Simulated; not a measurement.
Computed results, one entry a study.

```json
{"subject": "SnS2 (P-3m1): spin-orbit coupling beyond the local functionals", "lattice_ang": [[3.6456, 0.0, 0.0], [-1.8228, 3.1572, 0.0], [0.0, 0.0, 5.8934]], "atoms": [["Sn", 1.0, 0.0, 1.0], ["S", 0.3333, 0.6667, 0.2522], ["S", 0.6667, 0.3333, 0.7478]], "method": "DFT, HSE06 with spin-orbit coupling, plane waves, PAW (and 1 further level or step)", "program": "unnamed code", "settings_of_one_run": "cutoff 420 eV, 6×6×2 k-mesh, default PAW", "cost": "2 runs, 54 s in all on 1 × NVIDIA H100 80GB HBM3 (shared by 6 runs) with 3 threads of AMD EPYC 7R13 (Zen 3), shared host (the runs of this entry)", "notes": "Geometry: measured lattice cell, ions relaxed with PBE; the structure entry is the Materials Project’s.", "results": {"hse06": "2.24 eV", "hse06_soc": "2.24 eV"}}
```

[Paths, hosts, dates, memory and timing lines, banners, echoed tables and standing remarks are left out of the program output.]

[Logs are printed without paths, hosts, clocks, repeated set-up lines and the standing remarks that a program may print on its own settings, such as how far it seeks lower states.]

[Runs of the session that timed out or met a known fault of the program may be left out.]

[Cells called generated may have been cut or substituted from an entry of the Crystallography Open Database or the Materials Project.]

[Hosts, paths, dates, database ids (printed as entryN), source tags and the programs' standing remarks are cut or masked in the printed files.]
